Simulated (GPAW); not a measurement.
**F K ELNES/XANES of TlF (P4/nmm) from DFT**

Aim: the near-edge shape at the F K edge of TlF (P4/nmm), and what the core hole does to it.

Main program and level: GPAW 26.7.0; X-ray absorption from dipole matrix elements to empty bands, plane-wave PAW LDA, without spin-orbit coupling.

### Step 1. The structure

The structure is tetragonal, space group P4/nmm (No. 129). The conventional cell has a = 3.783 Å, b = 3.783 Å, c = 6.123 Å, α = 90.00°, β = 90.00°, γ = 90.00°. Nearest to Tl lie 1 F at 2.43 Å. Nearest to F lie 1 Tl at 2.43 Å. Farther neighbours and most contacts between anions are not listed.

Structure file:

```xyz
4
Lattice="3.7828 0.0000 0.0000 0.0000 3.7828 0.0000 0.0000 0.0000 6.1231" Properties=species:S:1:pos:R:3 pbc="T T T"
Tl    0.0000    1.8914    4.5685
Tl    1.8914    0.0000    1.5547
F     0.0000    1.8914    0.8732
F     1.8914    0.0000    5.2500
```

### Step 2. The field without a hole

The ground state comes first: it tells whether the system has a gap, which decides how the excited electron is treated.

Contents of scf.py:

```python
import numpy as np
from ase import Atoms
from ase.parallel import parprint, paropen
from gpaw import GPAW, PW, FermiDirac, Mixer, MixerDif, setup_paths
from gpaw.test import gen
setup_paths.insert(0, '.')
gen('F', name='nch1s', xcname='LDA', corehole=(1, 0, 0), write_xml=True)
from gpaw.mpi import world
world.barrier()

atoms = Atoms('Tl2F2',
    cell=[[3.78283, 0, 0],
     [0, 3.78283, 0],
     [0, 0, 6.12312]],
    scaled_positions=[[0, 0.5, 0.7461],
     [0.5, 0, 0.2539],
     [0, 0.5, 0.1426],
     [0.5, 0, 0.8574]],
    pbc=True)
atoms.calc = calc = GPAW(legacy_gpaw=True, mode=PW(500), xc='LDA', setups={2: 'nch1s'},
    kpts={'size': (7, 7, 4), 'gamma': True}, occupations=FermiDirac(0.05),
    charge=0, mixer=Mixer(0.1, 5, 50), maxiter=150,
    convergence={'density': 0.0001}, txt='scf.txt')
energy = atoms.get_potential_energy() + calc.get_reference_energy()
ef = calc.get_fermi_level()
out = dict(energy=energy, fermi=ef, forces=atoms.get_forces().tolist())
parprint(f'all-electron energy {energy:.4f} eV, Fermi level {ef:.4f} eV')
ev = np.array([[calc.get_eigenvalues(k, s) for k in range(len(calc.get_ibz_k_points()))] for s in range(calc.get_number_of_spins())])
out['homo'], out['lumo'], out['counts'] = ev[ev < ef].max(), ev[ev > ef].min(), sorted(set((ev < ef).sum((0, 2)).tolist()))
out['filled'] = (ev[:, 0] < ef).sum(1).tolist()
import json
with paropen('out.json', 'w') as f:
    json.dump(out, f)
```

Command:

```sh
$ OMP_NUM_THREADS=1 mpirun -n 4 gpaw python scf.py
```

Numbers of over 12 decimals in the logs are rounded to 6 here.

The log of the run:

```text
Input parameters:
  convergence: {density: 0.0001}
  kpts: {gamma: True,
         size: (7, 7, 4)}
  maxiter: 150
  mixer: {backend: pulay,
          beta: 0.1,
          method: separate,
          nmaxold: 5,
          weight: 50}
  mode: {ecut: 500.0,
         name: pw}
  occupations: {fixmagmom: False,
                name: fermi-dirac,
                width: 0.05}
  setups: {2: nch1s}

Initialize ...

[... PAW data sets ...]

Reference energy: -1104893.592617  # eV

Spin-paired calculation

[... convergence settings ...]
Symmetries present (total): 4
  [... symmetry matrices ...]

196 k-points: 7 x 7 x 4 Monkhorst-Pack grid + [0.000000,0.000000,1/8]
48 k-points in the irreducible part of the Brillouin zone
       k-points in crystal coordinates                weights
   0:     0.00000000    0.00000000    0.00000000          1/196
   1:     0.00000000    0.00000000    0.25000000          2/196
   2:     0.00000000    0.00000000    0.50000000          1/196
   3:     0.00000000    0.14285714    0.00000000          2/196
   4:     0.00000000    0.14285714    0.25000000          4/196
   5:     0.00000000    0.14285714    0.50000000          2/196
   6:     0.00000000    0.28571429    0.00000000          2/196
   7:     0.00000000    0.28571429    0.25000000          4/196
   8:     0.00000000    0.28571429    0.50000000          2/196
   9:     0.00000000    0.42857143    0.00000000          2/196
          ...
  47:     0.42857143    0.42857143    0.50000000          4/196

Wave functions: Plane wave expansion
  Cutoff energy: 500.000 eV
  Number of coefficients (min, max): 2199, 2244
  Pulay-stress correction: 0.000000 eV/Ang^3 (de/decut=0.000000)
  Using FFTW library
  Wavefunction extrapolation:
    Improved wavefunction reuse through dual PAW basis

Occupation numbers: Fermi-Dirac:
  width: 0.0500  # eV

Eigensolver
   Davidson(niter=2)

Densities:
  Coarse grid: 20*20*32 grid
  Fine grid: 40*40*64 grid
  Total Charge: 0.000000

Density mixing:
  Method: separate
  Backend: pulay
  Linear mixing parameter: 0.1
  old densities: 5
  Width of damping distribution: 1.1
  Damping of long wavelength oscillations: 50

[... Hamiltonian set-up ...]
Number of atoms: 4
Number of atomic orbitals: 26
Number of bands in calculation: 26
Number of valence electrons: 40
Bands to converge: occupied

... initialized

Initializing position-dependent things.

Density initialized from atomic densities
Creating initial wave functions:
  26 bands from LCAO basis set

Positions:
   0 Tl     0.000000    1.891415    4.568460    ( 0.0000,  0.0000,  0.0000)
   1 Tl     1.891415    0.000000    1.554660    ( 0.0000,  0.0000,  0.0000)
   2 F      0.000000    1.891415    0.873157    ( 0.0000,  0.0000,  0.0000)
   3 F      1.891415    0.000000    5.249963    ( 0.0000,  0.0000,  0.0000)

Unit cell:
           periodic     x           y           z      points  spacing
  1. axis:    yes    3.782830    0.000000    0.000000    20     0.1891
  2. axis:    yes    0.000000    3.782830    0.000000    20     0.1891
  3. axis:    yes    0.000000    0.000000    6.123120    32     0.1913

  Lengths:   3.782830   3.782830   6.123120
  Angles:   90.000000  90.000000  90.000000

Effective grid spacing dv^(1/3) = 0.1899

iter:   1   -19.031267
iter:   2   -18.107964   -1.36  -1.28
iter:   3   -17.340664   -1.06  -1.36
iter:   4   -17.305133   -2.25  -1.55
iter:   5   -17.245024   -2.34  -1.83
iter:   6   -17.236819   -3.05  -2.21
iter:   7   -17.237246c  -3.72  -2.54
iter:   8   -17.236650c  -3.87  -2.92
iter:   9   -17.236490c  -4.52  -3.04
iter:  10   -17.236482c  -5.94  -3.72
iter:  11   -17.236476c  -6.70  -3.86
iter:  12   -17.236469c  -6.13  -3.94
iter:  13   -17.236469c  -7.17  -4.45c
iter:  14   -17.236469c  -8.09c -4.56c

Converged after 14 iterations.

Dipole moment: (-0.000000, -0.000000, -0.000000) |e|*Ang

Energy contributions relative to reference atoms: (reference = -1104893.592617)

Kinetic:        +19.480195
Potential:      -20.914036
External:        +0.000000
XC:             -16.283907
Entropy (-ST):   -0.000000
Local:           +0.481278
SIC:             +0.000000
--------------------------
Free energy:    -17.236469
Extrapolated:   -17.236469

Showing only first 2 kpts
 Kpt  Band  Eigenvalues  Occupancy
  0    18      0.03626    2.00000
  0    19      1.76250    2.00000
  0    20      5.87649    0.00000
  0    21     10.03198    0.00000

  1    18      0.02762    2.00000
  1    19      1.52768    2.00000
  1    20      6.17162    0.00000
  1    21      9.97445    0.00000

Fermi level: 3.04520

Gap: 2.741 eV
Transition (v -> c):
  (s=0, k=27, n=19, [0.29, 0.14, 0.00]) -> (s=0, k=11, n=20, [0.00, 0.43, 0.50])
Direct/indirect transitions are different
Direct gap: 2.767 eV
Transition at: (s=0, k=11, n=19, [0.00, 0.43, 0.50])

Forces in eV/Ang:
  0 Tl    0.00000    0.00000    0.35493
  1 Tl    0.00000    0.00000   -0.35493
  2 F     0.00000    0.00000   -0.04980
  3 F     0.00000    0.00000    0.04980
Scalar-relativistic atomic LDA calculation for F (Fluorine, Z=9)
Core hole in 1s state (1s occupation: 2.0)
300 radial gridpoints.
|------------------------------------------------|
|------------------------------------------------|
[... the atom generator's iteration count ...]

Energy contributions:
-------------------------
Kinetic:      +98.924702
XC:            -9.628727
Potential:   -188.480882
-------------------------
Total:        -99.184907

state      eigenvalue         ekin         rmax
-----------------------------------------------
1s^2.0 :   -24.213779    36.855229        0.115
2s^2.0 :    -1.089490     4.159703        0.767
2p^5.0 :    -0.415007     3.378968        0.703
-----------------------------------------------
(units: Bohr and Hartree)

Generating PAW setup
Kinetic energy of the core from tauc = 73.784289
Cutoffs:
rc(s)=1.200
rc(p)=1.200
rc(d)=1.200
rc(vbar)=1.080
rc(comp)=1.200
rc(nct)=1.200

Kinetic energy of the core states: 73.710458
Charge: 0.0
Core electrons: 2.0
Valence electrons: 7.0
Pseudo-core charge: 0.000387
Shape function alpha=6.944
Pseudo-electron charge 6.013308
state    eigenvalue         norm
--------------------------------
2s(2) :    -1.089490     1.062936
*s    :    -0.089490
2p(5) :    -0.415007     0.777410
*p    :     0.584993
*d    :     0.000000
--------------------------------

Diagonalizing with gridspacing h=0.050

state   all-electron     PAW
-------------------------------
2s:      -1.089490    -1.091166
2p:      -0.415007    -0.417133
*d:                    0.051257
*f:                    0.077758
-------------------------------
all-electron energy -1104910.8291 eV, Fermi level 3.0452 eV
```

It took 8.6 s on 4 MPI ranks of Arm Neoverse V2, shared host; peak memory 0.2 GiB.

The mesh shows a gap of 2.74 eV, so the hole is first treated in a charged cell, without the excited electron.

### Step 3. Spectrum without a core hole, F atom 3

Without a hole the spectrum is the empty density of states of the right symmetry on the absorber, weighted by matrix elements. It needs only the small cell and serves as the baseline. The data set with a hole of occupation 0 only carries the core orbital.

The absorber has 1 Tl at 2.43 Å and 4 Tl at 2.76 Å (5-fold, site symmetry 4mm).

Contents of xas.py:

```python
import numpy as np
from ase import Atoms
from ase.parallel import parprint, paropen
from gpaw import GPAW, PW, FermiDirac, Mixer, MixerDif, setup_paths
from gpaw.test import gen
setup_paths.insert(0, '.')
gen('F', name='nch1s', xcname='LDA', corehole=(1, 0, 0), write_xml=True)
from gpaw.mpi import world
world.barrier()

atoms = Atoms('Tl2F2',
    cell=[[3.78283, 0, 0],
     [0, 3.78283, 0],
     [0, 0, 6.12312]],
    scaled_positions=[[0, 0.5, 0.7461],
     [0.5, 0, 0.2539],
     [0, 0.5, 0.1426],
     [0.5, 0, 0.8574]],
    pbc=True)
atoms.calc = calc = GPAW(legacy_gpaw=True, mode=PW(500), xc='LDA', setups={2: 'nch1s'},
    kpts={'size': (7, 7, 4), 'gamma': True}, occupations=FermiDirac(0.02),
    charge=0, mixer=Mixer(0.1, 5, 50), maxiter=150,
    convergence={'density': 0.0001}, txt='scf.txt')
energy = atoms.get_potential_energy() + calc.get_reference_energy()
ef = calc.get_fermi_level()
out = dict(energy=energy, fermi=ef, forces=atoms.get_forces().tolist())
parprint(f'all-electron energy {energy:.4f} eV, Fermi level {ef:.4f} eV')
ev = np.array([[calc.get_eigenvalues(k, s) for k in range(len(calc.get_ibz_k_points()))] for s in range(calc.get_number_of_spins())])
out['homo'], out['lumo'], out['counts'] = ev[ev < ef].max(), ev[ev > ef].min(), sorted(set((ev < ef).sum((0, 2)).tolist()))
out['filled'] = (ev[:, 0] < ef).sum(1).tolist()

from ase.units import Ha
from gpaw.xas import dipole_matrix_elements
nb = int(calc.get_number_of_electrons() / 2) + 55
top, nb = nb, nb + 8 + nb // 12
nscf = calc.fixed_density(kpts={'size': (5, 5, 3), 'gamma': True}, nbands=nb,
    convergence={'bands': top, 'eigenstates': 1e-5}, maxiter=60, txt='nscf.txt')
cell = atoms.cell.array
ops = [cell.T @ U.T @ np.linalg.inv(cell.T) for U in nscf.wfs.kd.symmetry.op_scc]
filled = [20]  # bands filled in the ground state, by spin
E = np.arange(-25, 34, 0.1)
fwhm = np.interp(E, [4, 25], [0.9, 3.5])
Y, X, zero, highest = 0, 0, 1e9, 1e9
for spin in range(nscf.get_number_of_spins()):
    wfs = nscf.wfs
    A = dipole_matrix_elements(wfs.setups[2])
    eps = np.zeros((wfs.kd.nibzkpts, nb))
    d = np.zeros((3, A.shape[1], wfs.kd.nibzkpts, nb), complex)
    for kpt in wfs.kpt_u:
        if kpt.s == spin and 2 in kpt.P_ani:
            eps[kpt.k] = kpt.eps_n * Ha
            d[:, :, kpt.k] = (kpt.weight * wfs.nspins / 2) ** 0.5 * np.inner(A, kpt.P_ani[2])
    world.sum(eps)
    world.sum(d)
    T = np.einsum('amkn,bmkn->abkn', d, d.conj()).real
    T = sum(np.einsum('ai,ijkn,bj->abkn', R, T, R) for R in ops) / len(ops)
    empty = np.ones_like(eps, bool) & (np.arange(nb) >= filled[spin])
    zero, highest = min(zero, eps[empty].min()), min(highest, eps[:, top - 1].min())
    lines = [(eps, T, empty)] if spin == 0 else lines + [(eps, T, empty)]
for eps, T, empty in lines:
    f = np.einsum('aakn->akn', T).reshape(3, -1)
    x = eps.ravel() - zero
    w = np.interp(x, E, fwhm) / 2.35482
    g = np.exp(-0.5 * ((E[:, None] - x) / w) ** 2) / (w * (2 * np.pi) ** 0.5)
    Y = Y + (f * empty.ravel()) @ g.T
    X = X + (f * ~empty.ravel()) @ g.T
out.update(E=E.round(2).tolist(), xas=Y.tolist(), xes=X.tolist(), zero=zero, valid=highest - zero, nk=len(eps), nb=nb)
for i in range(0, len(E), 10):
    parprint(f'{E[i]:7.2f}', *(f'{v:10.3e}' for v in Y[:, i]))
import json
with paropen('out.json', 'w') as f:
    json.dump(out, f)
```

Command:

```sh
$ OMP_NUM_THREADS=1 mpirun -n 4 gpaw python xas.py
```

The log of the run:

```text
Input parameters:
  convergence: {density: 0.0001}
  kpts: {gamma: True,
         size: (7, 7, 4)}
  maxiter: 150
  mixer: {backend: pulay,
          beta: 0.1,
          method: separate,
          nmaxold: 5,
          weight: 50}
  mode: {ecut: 500.0,
         name: pw}
  occupations: {fixmagmom: False,
                name: fermi-dirac,
                width: 0.02}
  setups: {2: nch1s}

Initialize ...

[...]
*p    :     0.584993
*d    :     0.000000
--------------------------------

Diagonalizing with gridspacing h=0.050

state   all-electron     PAW
-------------------------------
2s:      -1.089490    -1.091166
2p:      -0.415007    -0.417133
*d:                    0.051257
*f:                    0.077758
-------------------------------
all-electron energy -1104910.8291 eV, Fermi level 2.9952 eV
[...]
32.00  3.273e-05  3.273e-05  3.814e-05
  33.00  3.254e-05  3.254e-05  3.597e-05
[key lines of the parts left out:]
Converged after 14 iterations.
Dipole moment: (-0.000000, -0.000000, -0.000000) |e|*Ang
Free energy:    -17.236469
Fermi level: 2.99520
```

Wall time 18 s (4 MPI ranks); peak memory 0.24 GiB.

The F K spectrum, F atom 3, no core hole (energy from the lowest empty level; intensity scaled to a mean of 1 over the first 20 eV; polarised curves are means over the symmetry-equivalent atoms):

```
E (eV)  isotropic  ε ⊥ c  ε ∥ c
  -2.0       0.00   0.00   0.00
  -1.0       0.00   0.00   0.00
   0.0       0.20   0.21   0.18
   1.0       1.83   1.89   1.72
   2.0       1.04   0.81   1.49
   3.0       1.64   1.89   1.15
   4.0       1.84   1.77   1.98
   5.0       1.71   1.58   1.95
   6.0       0.62   0.45   0.96
   7.0       0.33   0.43   0.13
   8.0       0.42   0.42   0.43
   9.0       0.74   0.61   1.01
  10.0       0.61   0.40   1.01
  11.0       0.70   0.44   1.20
  12.0       0.67   0.59   0.84
  13.0       0.71   0.75   0.63
  14.0       0.78   0.85   0.64
  15.0       0.96   1.12   0.64
  16.0       1.25   1.55   0.65
  17.0       1.25   1.56   0.65
  18.0       1.05   1.25   0.65
  19.0       1.04   1.14   0.83
  20.0       1.12   1.14   1.10
  21.0       1.07   1.01   1.19
  22.0       0.94   0.84   1.13
  23.0       0.87   0.78   1.06
  24.0       0.86   0.80   1.00
  25.0       0.86   0.81   0.97
  26.0       0.87   0.80   1.00
  27.0       0.88   0.80   1.05
  28.0       0.91   0.81   1.11
  29.0       0.91   0.79   1.15
  30.0       0.88   0.76   1.11
  31.0       0.82   0.74   0.98
  32.0       0.77   0.73   0.85
```

Main maxima below 24 eV (height): 1.3 eV (2.05), 3.1 eV (1.65), 4.5 eV (2.24), 9.0 eV (0.74), 16.5 eV (1.30) and 20.2 eV (1.13). A K edge sees empty p states on the absorber.

The same matrix elements for filled bands give the F K emission of F atom 3 (ground-state approximation; energy from the lowest empty level, largest value 1):

```
E (eV)  emission
-24.00      0.00
-23.25      0.00
-22.50      0.00
-21.75      0.00
-21.00      0.00
-20.25      0.00
-19.50      0.00
-18.75      0.00
-18.00      0.00
-17.25      0.00
-16.50      0.00
-15.75      0.00
-15.00      0.00
-14.25      0.00
-13.50      0.00
-12.75      0.00
-12.00      0.01
-11.25      0.01
-10.50      0.00
 -9.75      0.00
 -9.00      0.00
 -8.25      0.02
 -7.50      0.15
 -6.75      0.15
 -6.00      0.28
 -5.25      0.95
 -4.50      0.53
 -3.75      0.25
 -3.00      0.20
 -2.25      0.01
 -1.50      0.00
 -0.75      0.00
  0.00      0.00
  0.75      0.00
  1.50      0.00
  2.25      0.00
  3.00      0.00
```

Emission maxima: -5.0 eV (1.00).

### Step 4. Reference energy of the supercell

The photon energy needs a difference of total energies, so the cell and mesh of the coming hole run are first run without a hole.

Edit scf.py of step 2 so:

```diff
@@ -10,13 +10,25 @@
 
-atoms = Atoms('Tl2F2',
-    cell=[[3.78283, 0, 0],
-     [0, 3.78283, 0],
-     [0, 0, 6.12312]],
-    scaled_positions=[[0, 0.5, 0.7461],
-     [0.5, 0, 0.2539],
-     [0, 0.5, 0.1426],
-     [0.5, 0, 0.8574]],
+atoms = Atoms('Tl8F8',
+    cell=[[0, 7.56566, 0],
+     [-7.56566, 0, 0],
+     [3.78283, 3.78283, 6.12312]],
+    scaled_positions=[[0.87695, 0.37305, 0.7461],
+     [0.87695, 0.87305, 0.7461],
+     [0.37695, 0.37305, 0.7461],
+     [0.37695, 0.87305, 0.7461],
+     [0.87305, 0.87695, 0.2539],
+     [0.87305, 0.37695, 0.2539],
+     [0.37305, 0.87695, 0.2539],
+     [0.37305, 0.37695, 0.2539],
+     [0.1787, 0.0713, 0.1426],
+     [0.1787, 0.5713, 0.1426],
+     [0.6787, 0.0713, 0.1426],
+     [0.6787, 0.5713, 0.1426],
+     [0.5713, 0.1787, 0.8574],
+     [0.5713, 0.6787, 0.8574],
+     [0.0713, 0.1787, 0.8574],
+     [0.0713, 0.6787, 0.8574]],
     pbc=True)
-atoms.calc = calc = GPAW(legacy_gpaw=True, mode=PW(500), xc='LDA', setups={2: 'nch1s'},
-    kpts={'size': (7, 7, 4), 'gamma': True}, occupations=FermiDirac(0.05),
+atoms.calc = calc = GPAW(legacy_gpaw=True, mode=PW(500), xc='LDA', setups={8: 'nch1s'},
+    kpts={'size': (3, 3, 3), 'gamma': True}, occupations=FermiDirac(0.02),
     charge=0, mixer=Mixer(0.1, 5, 50), maxiter=150,
```

Command:

```sh
$ OMP_NUM_THREADS=1 mpirun -n 4 gpaw python scf.py
```

The log of the run:

```text
Input parameters:
  convergence: {density: 0.0001}
  kpts: {gamma: True,
         size: (3, 3, 3)}
  maxiter: 150
  mixer: {backend: pulay,
          beta: 0.1,
          method: separate,
          nmaxold: 5,
          weight: 50}
  mode: {ecut: 500.0,
         name: pw}
  occupations: {fixmagmom: False,
                name: fermi-dirac,
                width: 0.02}
  setups: {8: nch1s}

Initialize ...

[...]
<dir> UserWarning: Initial realspace grid (40,40,42) inconsistent with symmetries.
  warnings.warn(
<dir> UserWarning: Initial realspace grid (40,40,42) inconsistent with symmetries.
  warnings.warn(
<dir> UserWarning: Using symmetrized grid: (40,42,42).

  warnings.warn('Using symmetrized grid: ({},{},{}).\n'.format(*N_c))
<dir> UserWarning: Using symmetrized grid: (40,42,42).

  warnings.warn('Using symmetrized grid: ({},{},{}).\n'.format(*N_c))
all-electron energy -4419643.3270 eV, Fermi level 3.0080 eV
[key lines of the parts left out:]
Converged after 14 iterations.
Dipole moment: (-19.818455, 19.818444, -0.000007) |e|*Ang
Free energy:    -68.956498
Fermi level: 3.00801
```

The job ended after 63 s (4 MPI ranks; peak memory 0.32 GiB).

Reference energy: -4419643.327 eV with the cores included.

(Continued in part 2 of 2.)

[Banner, clock and machine lines of the logs are left out without a mark of their own.]

[Logs are printed without paths, hosts, clocks, repeated set-up lines and the standing remarks that a program may print on its own settings, such as how far it seeks lower states.]

[Hosts, paths, dates, database ids (printed as entryN), source tags and the programs' standing remarks are cut or masked in the printed files.]

[Lists of maxima count a maximum above −3 eV only where it reaches 4 % of the highest in the window and stands out from its surroundings by 2 % of it (1.5 % where it reaches 55 %); shoulders and weaker maxima are passed over, and of the rest the first, up to two pre-edge ones and the few strongest are named.]
